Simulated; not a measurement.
# G0W0 on several functionals: Al2ZnO4 (Gahnite)

Aim: G0W0 for Al2ZnO4 (Gahnite) on several starting functionals, at one mesh, band count and screening cutoff.

Main program and level: unnamed code; G0W0 on several functionals, plane waves, PAW.

## (1) Set-up

The structure is cubic, space group Fd-3m (No. 227). The conventional cell has a = 8.085 Å, b = 8.085 Å, c = 8.085 Å, α = 90.00°, β = 90.00°, γ = 90.00°. Nearest to Al lie 6 O at 1.91 Å. Nearest to Zn lie 4 O at 1.95 Å. Nearest to O lie 3 Al at 1.91 Å and 1 Zn at 1.95 Å. Farther neighbours and most contacts between anions are not listed.

Coordinates:

```cif
data_structure
_symmetry_space_group_name_H-M 'P 1'
_symmetry_Int_Tables_number 1
_cell_length_a 5.7172
_cell_length_b 5.7172
_cell_length_c 5.7172
_cell_angle_alpha 60.000
_cell_angle_beta 60.000
_cell_angle_gamma 60.000
_cell_volume 132.14
loop_
_atom_site_label
_atom_site_type_symbol
_atom_site_fract_x
_atom_site_fract_y
_atom_site_fract_z
_atom_site_occupancy
Al1 Al 0.12500 0.12500 0.12500 1
Al2 Al 0.62500 0.12500 0.12500 1
Al3 Al 0.12500 0.12500 0.62500 1
Al4 Al 0.12500 0.62500 0.12500 1
Zn5 Zn 0.75000 0.75000 0.75000 1
Zn6 Zn 0.50000 0.50000 0.50000 1
O7 O 0.88940 0.88940 0.88940 1
O8 O 0.91820 0.36060 0.36060 1
O9 O 0.88940 0.88940 0.33180 1
O10 O 0.36060 0.91820 0.36060 1
O11 O 0.33180 0.88940 0.88940 1
O12 O 0.36060 0.36060 0.36060 1
O13 O 0.88940 0.33180 0.88940 1
O14 O 0.36060 0.36060 0.91820 1
```

The cell and positions come from the Crystallography Open Database and are kept as given unless a step says otherwise.

## (2) G0W0 on LDA

G0W0 replaces the xc potential by the self-energy, built once from these orbitals. Only a window of levels is corrected, while the sums run over the empty bands that the input names. This step takes PAW set soft_1 files.

This step: G0W0 on LDA, plane waves, PAW; PAW set soft_1.

input.yaml reads:

```yaml
crystal:
  lattice:
    - [0.0, 4.0427, 4.0427]
    - [4.0427, 0.0, 4.0427]
    - [4.0427, 4.0427, 0.0]
  atoms:
    - { symbol: Al, position: [0.125, 0.125, 0.125] }
    - { symbol: Al, position: [0.625, 0.125, 0.125] }
    - { symbol: Al, position: [0.125, 0.125, 0.625] }
    - { symbol: Al, position: [0.125, 0.625, 0.125] }
    - { symbol: Zn, position: [0.75, 0.75, 0.75] }
    - { symbol: Zn, position: [0.5, 0.5, 0.5] }
    - { symbol: O, position: [0.8894, 0.8894, 0.8894] }
    - { symbol: O, position: [0.9182, 0.3606, 0.3606] }
    - { symbol: O, position: [0.8894, 0.8894, 0.3318] }
    - { symbol: O, position: [0.3606, 0.9182, 0.3606] }
    - { symbol: O, position: [0.3318, 0.8894, 0.8894] }
    - { symbol: O, position: [0.3606, 0.3606, 0.3606] }
    - { symbol: O, position: [0.8894, 0.3318, 0.8894] }
    - { symbol: O, position: [0.3606, 0.3606, 0.9182] }
kpoints:
  mp_grid: { grid: [4, 4, 4] }
hamiltonian:
  xc: lda
  pseudopotentials: { kind: paw, paw: { folder: soft_1 }, xc_functional: pbe }
scf:
  occupations: { method: fixed }
gw:
  n_empty_bands: 724
  ecut_chi: 180.0
  qp_bands: [v4, c4]
  qp_kpoints: band_edges
  screening: { model: contour_deformation }
```

The run is started by

```
dft run input.yaml --threads 3 --pin off --max-ram 92160MiB --backend cuda --events-out ev --progress --plain --runs-dir out --devices 1 --max-vram 13GiB
```

Numbers of over 12 decimals in the logs are rounded to 6 here.

What it wrote:

```text
GPUs: using 1 of 1 available (devices: 1).
Engine: dft, x86_64-unknown-linux-gnu
Pseudopotentials: kind: paw
Pseudopotential: Al, paw, valence charge 3, recommended cutoff 420 eV (normal), soft_1/Al.paw
Pseudopotential: Zn, paw, valence charge 12, recommended cutoff 420 eV (normal), soft_1/Zn.paw
Pseudopotential: O, paw, valence charge 6, recommended cutoff 420 eV (normal), soft_1/O.paw
Functional definition: SPW92
  exchange = slater_x
  correlation = pw_c
device memory: the entry about to start is reckoned to put 2.9 GiB on a device that reports 43.0 GiB free (of which the cap on the GPU budget leaves the run 13.0 GiB)
GPU FFT provider: cuFFT
GPU libraries: cuBLAS 13.8.2, cuFFT 12.4.0, cuSOLVER 12.3.4
Crystal: 14 atoms, lattice volume = 132.143 Å³
Basis set: ecut = 420 eV, 2637 PW (Γ)
Bands: 56, of which v1, the nominal top of the filled ones, is band 42 counted from 1 (41 counted from 0)
Symmetry: 48 space group operations
Space group: Fd-3m (ITA 227), of the structure as read, at distance tolerance 5.1e-5 Å
k-points: 8 of 64
Non-local potential: Al, projectors of the file, l = 0: 2, l = 1: 2, l = 2: 1
Non-local potential: Zn, projectors of the file, l = 0: 2, l = 1: 2, l = 2: 3, l = 3: 1
Non-local potential: O, projectors of the file, l = 0: 2, l = 1: 2, l = 2: 1
PAW form: soft (Blöchl's): semilocal exchange-correlation on the pseudo side does not see the compensation charge
PAW frozen core: Al, regenerated for the run's functional, and the local potential with it (the file was generated under x = pbe(κ = 0.804, μ = 0.219515), c = pbe(β = 0.066725))
PAW frozen core: Zn, regenerated for the run's functional, and the local potential with it (the file was generated under x = pbe(κ = 0.804, μ = 0.219515), c = pbe(β = 0.066725))
PAW frozen core: O, regenerated for the run's functional, and the local potential with it (the file was generated under x = pbe(κ = 0.804, μ = 0.219515), c = pbe(β = 0.066725))
PAW one-centre angular grid: Al, 110 points (default); XC on 64 Gauss nodes
PAW one-centre angular grid: Zn, 590 points (default); XC on 64 Gauss nodes
PAW one-centre angular grid: O, 110 points (default); XC on 64 Gauss nodes
Initial density: superposition of atomic densities (chi_scale 0.1, normalization cell, long waves kept (reshape's long-wave potential 0.23 eV rms))
Initial wavefunctions: pseudopotential atomic-orbital guess
GPU buffer pool allocated for 64000 grid points (all kernels)
GPU transforms: local potential and band sums: pruned to the plane-wave sphere, on 40×40×40
Functional: x = slater, c = lda
SCF iter   1: F=—  HF=-13009.701647 eV  |F-HF|=—  |Δ(HF+E_count)|=         —  Δρ=1.23e-1  dr2=1.42e1  ethr=3.10e-3  ⟨swp⟩=4.9  Hψ=1559  notcnv=0  defer=91
preconditioner: auto → Resta (q_TF=auto, 2.530 Å⁻¹)  ε∞=4.0  [insulator: Δε(μ)=4.737 eV  Ē_g=17.115 eV  n_scr=26 (ndim 8)  ℏωp=29.6 eV  f_vac=0.000  ε∞_Penn≈4.0]
SCF iter   2: F=—  HF=-13005.314949 eV  |F-HF|=—  |Δ(HF+E_count)|=    4.39e0  Δρ=3.48e-2  dr2=1.15e0  ethr=3.10e-3  ⟨swp⟩=3.0  Hψ=921  notcnv=0  defer=93
SCF iter   3: F=—  HF=-13004.721428 eV  |F-HF|=—  |Δ(HF+E_count)|=   5.94e-1  Δρ=1.99e-2  dr2=4.16e-1  ethr=1.37e-3  ⟨swp⟩=2.0  Hψ=801  notcnv=0  defer=96
SCF iter   4: F=—  HF=-13004.654110 eV  |F-HF|=—  |Δ(HF+E_count)|=   6.73e-2  Δρ=1.04e-2  dr2=6.40e-2  ethr=4.95e-4  ⟨swp⟩=3.0  Hψ=798  notcnv=0  defer=96
SCF iter   5: F=—  HF=-13004.663686 eV  |F-HF|=—  |Δ(HF+E_count)|=   9.58e-3  Δρ=3.85e-3  dr2=8.93e-3  ethr=7.62e-5  ⟨swp⟩=2.8  Hψ=710  notcnv=0  defer=96
SCF iter   6: F=—  HF=-13004.661052 eV  |F-HF|=—  |Δ(HF+E_count)|=   2.63e-3  Δρ=8.97e-4  dr2=4.84e-4  ethr=1.06e-5  ⟨swp⟩=3.0  Hψ=700  notcnv=0  defer=96
SCF iter   7: F=—  HF=-13004.661173 eV  |F-HF|=—  |Δ(HF+E_count)|=   1.21e-4  Δρ=1.08e-4  dr2=9.90e-6  ethr=5.77e-7  ⟨swp⟩=2.0  Hψ=671  notcnv=0  defer=91
SCF iter   8: F=—  HF=-13004.661173 eV  |F-HF|=—  |Δ(HF+E_count)|=   2.01e-7  Δρ=1.66e-5  dr2=3.22e-7  ethr=1.18e-8  ⟨swp⟩=2.0  Hψ=701  notcnv=0  defer=72
SCF iter   9: F=-13004.661173 eV  HF=-13004.661173 eV  |F-HF|=7.25e-9  |Δ(HF+E_count)|=   1.59e-8  Δρ=3.76e-6  dr2=1.59e-8  ethr=1.19e-10  ⟨swp⟩=14.1  Hψ=2133  notcnv=0
SCF 1 converged in 9 iterations: F = -13004.661173 eV  dr2 = 1.59e-8
  greatest PAW one-centre occupation: 0.988 electrons in one spin orbital (limit 2), on the Zn atom at site 5 (counted from 0), in its partial waves of l = 2
device memory: the entry about to start is reckoned to put 3.7 GiB on a device that reports 40.5 GiB free (of which the cap on the GPU budget leaves the run 13.0 GiB)
NSCF: frozen V_eff on 8 k-points
the band table was solved once the SCF had ended and its energy, with any forces and stress, was formed, with the checks that follow a solve (1792 applications of the Hamiltonian). They found nothing against the state; the energy, forces and stress were not computed again (output.eigenvalues in the input reference)
device memory: the entry about to start is reckoned to put 5.7 GiB on a device that reports 40.6 GiB free (of which the cap on the GPU budget leaves the run 13.0 GiB)
NSCF: frozen V_eff on 8 k-points
G₀W₀ screening: q 1/8
[... further progress lines ...]
device memory: the entry about to start is reckoned to put 0.8 GiB on a device that reports 38.6 GiB free (of which the cap on the GPU budget leaves the run 13.0 GiB)
NSCF: frozen V_eff on 1 k-points
SCF converged after 9 iterations
Free energy (F): -13004.661173 eV
Harris-Foulkes:  -13004.661173 eV  (|F-HF|=7.25e-9)
Internal energy: -13004.661173 eV  (E = F + TS)
E sigma→0 (E₀):  -13004.661173 eV
Fermi energy:    7.098481 eV
--- Per-component energies (eV) ---
  E_band       = 109.495656
  E_kinetic    = 1763.100996
  E_local      = -6581.683154  (includes V_loc(G=0)·N_el)
  E_nonlocal   = 2128.806875
  E_hartree    = 2492.608061
  E_xc         = -878.194279
  E_vxc        = -958.478294  (∫ρ·V_xc dr)
  E_paw        = -6653.971586  (= ΣΔE_a)
  E_vpaw       = -1227.463519  (= ΣTr[D̂ρ^β])
  E_aug_tail   = 0.006221  (compensation charges beyond the density's cutoff)
  E_ewald      = -5279.446833
  E_core_change = 4.112525  (= ΣΔE_core)
  E_smearing   = -0.000000  (= −TS)
  E_closure    = -0.000000  (closes the sum)
  Σ components = -13004.661173   (vs F -13004.661173, Δ=0.00e0)
--- Band table (eV; the first three rows and the last of 8) ---
  k-point 0: bands = [... 38 lower, 6.5782, 7.0985, 7.0985, 7.0985, 11.1159, 14.2554, 14.7737, 14.7737, ... 10 higher]
  k-point 1: bands = [... 38 lower, 6.5675, 6.5675, 7.0134, 7.0134, 12.0256, 14.0475, 15.2166, 15.2270, ... 10 higher]
  k-point 2: bands = [... 38 lower, 6.6884, 6.6884, 6.8003, 6.8003, 13.2348, 13.4334, 15.3817, 15.8160, ... 10 higher]
  k-point 7: bands = [... 38 lower, 6.4121, 6.4121, 6.4858, 6.4858, 13.9891, 13.9891, 15.5665, 15.5665, ... 10 higher]
--- G₀W₀: contour deformation, 6 samples at zero and on the imaginary axis and 3 off it, 64 q-points, 724 empty bands' worth ---
  eigenvalues of the whole cell's RPA ε∞ on this k-mesh (on a slab, of 1 + 4πα/V) = 3.3630, 3.3630, 3.3630; static W/v taken at q = 0 is 0.297354
  bands read: the sum over 766 bands ends inside a degenerate multiplet in 1 slot, whose members it reads at an even weight; the widest, k=0: bands 766 to 768 (counted from 1) at 1/3 each
  gw.qp_kpoints: band_edges: 8 of 8 stored k-points solved, in 1 pass; an edge of the gap read off the rows below is read off those points alone
    ik  band        ε_KS         Σx   Σc(E_QP)       V_xc       Z   E_QP_lin       E_QP  E_QP is
     0    39      6.5782   -31.0666     4.7529   -24.9454  0.7891     5.1917     5.2099  root
     0    40      7.0985   -30.8567     4.5925   -24.9836  0.7904     5.8031     5.8178  root
     0    41      7.0985   -30.8567     4.5925   -24.9836  0.7904     5.8031     5.8178  root
     0    42      7.0985   -30.8567     4.5925   -24.9836  0.7904     5.8031     5.8178  root
     0    43     11.1159   -11.1001    -3.8340   -16.2256  0.8383    12.4166    12.4074  root
     0    44     14.2554   -10.0528    -4.8077   -16.5926  0.8382    16.0098    15.9874  root
     0    45     14.7737    -8.3429    -4.2070   -13.8506  0.8466    16.0865    16.0744  root
     0    46     14.7737    -8.3429    -4.2070   -13.8506  0.8466    16.0865    16.0744  root
     1    39      6.5675   -31.2214     4.7995   -25.0442  0.7885     5.1713     5.1897  root
     1    40      6.5675   -31.2214     4.7995   -25.0442  0.7885     5.1713     5.1897  root
     1    41      7.0134   -30.5873     4.5884   -24.7159  0.7899     5.7155     5.7304  root
     1    42      7.0134   -30.5873     4.5884   -24.7159  0.7899     5.7155     5.7304  root
     1    43     12.0256   -11.7458    -3.8193   -16.9170  0.8317    13.3883    13.3775  root
     1    44     14.0475   -10.1733    -4.4083   -16.1141  0.8352    15.5971    15.5799  root
     1    45     15.2166    -8.6285    -4.5925   -14.7819  0.8378    16.7964    16.7775  root
     1    46     15.2270    -8.5302    -4.2825   -14.1367  0.8412    16.5645    16.5510  root
     2    39      6.6884   -31.3215     4.8182   -25.1341  0.7882     5.3012     5.3192  root
     2    40      6.6884   -31.3215     4.8182   -25.1341  0.7882     5.3012     5.3192  root
     2    41      6.8003   -29.8512     4.5323   -24.0342  0.7896     5.5002     5.5156  root
     2    42      6.8003   -29.8512     4.5323   -24.0342  0.7896     5.5002     5.5156  root
     2    43     13.2348   -11.6004    -4.1094   -17.2094  0.8251    14.7503    14.7345  root
     2    44     13.4334   -10.4006    -4.2625   -16.1169  0.8344    14.9019    14.8872  root
     2    45     15.3817    -9.3480    -4.5862   -15.5572  0.8331    17.0263    17.0046  root
     2    46     15.8160    -8.7340    -4.3907   -14.4574  0.8332    17.1640    17.1486  root
[...]
7    39      6.4121   -29.5446     4.6013   -23.6195  0.7878     5.0711     5.0884  root
     7    40      6.4121   -29.5446     4.6013   -23.6195  0.7878     5.0711     5.0884  root
     7    41      6.4858   -31.2507     4.8719   -24.9781  0.7875     5.0658     5.0852  root
     7    42      6.4858   -31.2507     4.8719   -24.9781  0.7875     5.0658     5.0852  root
     7    43     13.9891   -11.5097    -4.2929   -17.3824  0.8218    15.5884    15.5688  root
     7    44     13.9891   -11.5097    -4.2929   -17.3824  0.8218    15.5884    15.5688  root
     7    45     15.5665   -10.3309    -4.4088   -16.2053  0.8247    17.0514    17.0320  root
     7    46     15.5665   -10.3309    -4.4088   -16.2053  0.8247    17.0514    17.0320  root
```

Wall time 36 s (1 × NVIDIA H100 80GB HBM3 (shared by 6 runs) with 3 threads of AMD EPYC 7R13 (Zen 3), shared host); peak memory 2.4 GiB; 58 s of CPU time.

Numbers from this step:

```
bands summed                                 : 766
RPA ε∞ on this mesh (eigenvalues)            : 3.363, 3.363, 3.363
plane waves in the screening matrix          : 725
q-points in the mesh                         : 64
G0W0 gap on the mesh                         : 6.590 eV
k of the valence top                         : 0, 0, 0
k of the conduction bottom                   : 0, 0, 0
starting gap on the mesh                     : 4.017 eV
Z at the valence top                         : 0.7904
Z at the conduction bottom                   : 0.8383
least direct G0W0 gap on the computed points : 6.590 eV
```

The gap on the mesh goes from 4.02 eV to 6.59 eV, a correction of +2.57 eV. Between the two edge states, bare exchange in place of the xc potential would open the gap by 11.00 eV, and correlation takes back 8.43 eV.

(Part 1 of 2 ends here.)

[Paths, hosts, dates, memory and timing lines, banners, echoed tables and standing remarks are left out of the program output.]

[Logs are printed without paths, hosts, clocks, repeated set-up lines and the standing remarks that a program may print on its own settings, such as how far it seeks lower states.]

[Runs of the session that timed out or met a known fault of the program may be left out.]

[Cells called generated may have been cut or substituted from an entry of the Crystallography Open Database or the Materials Project.]

[Hosts, paths, dates, database ids (printed as entryN), source tags and the programs' standing remarks are cut or masked in the printed files.]
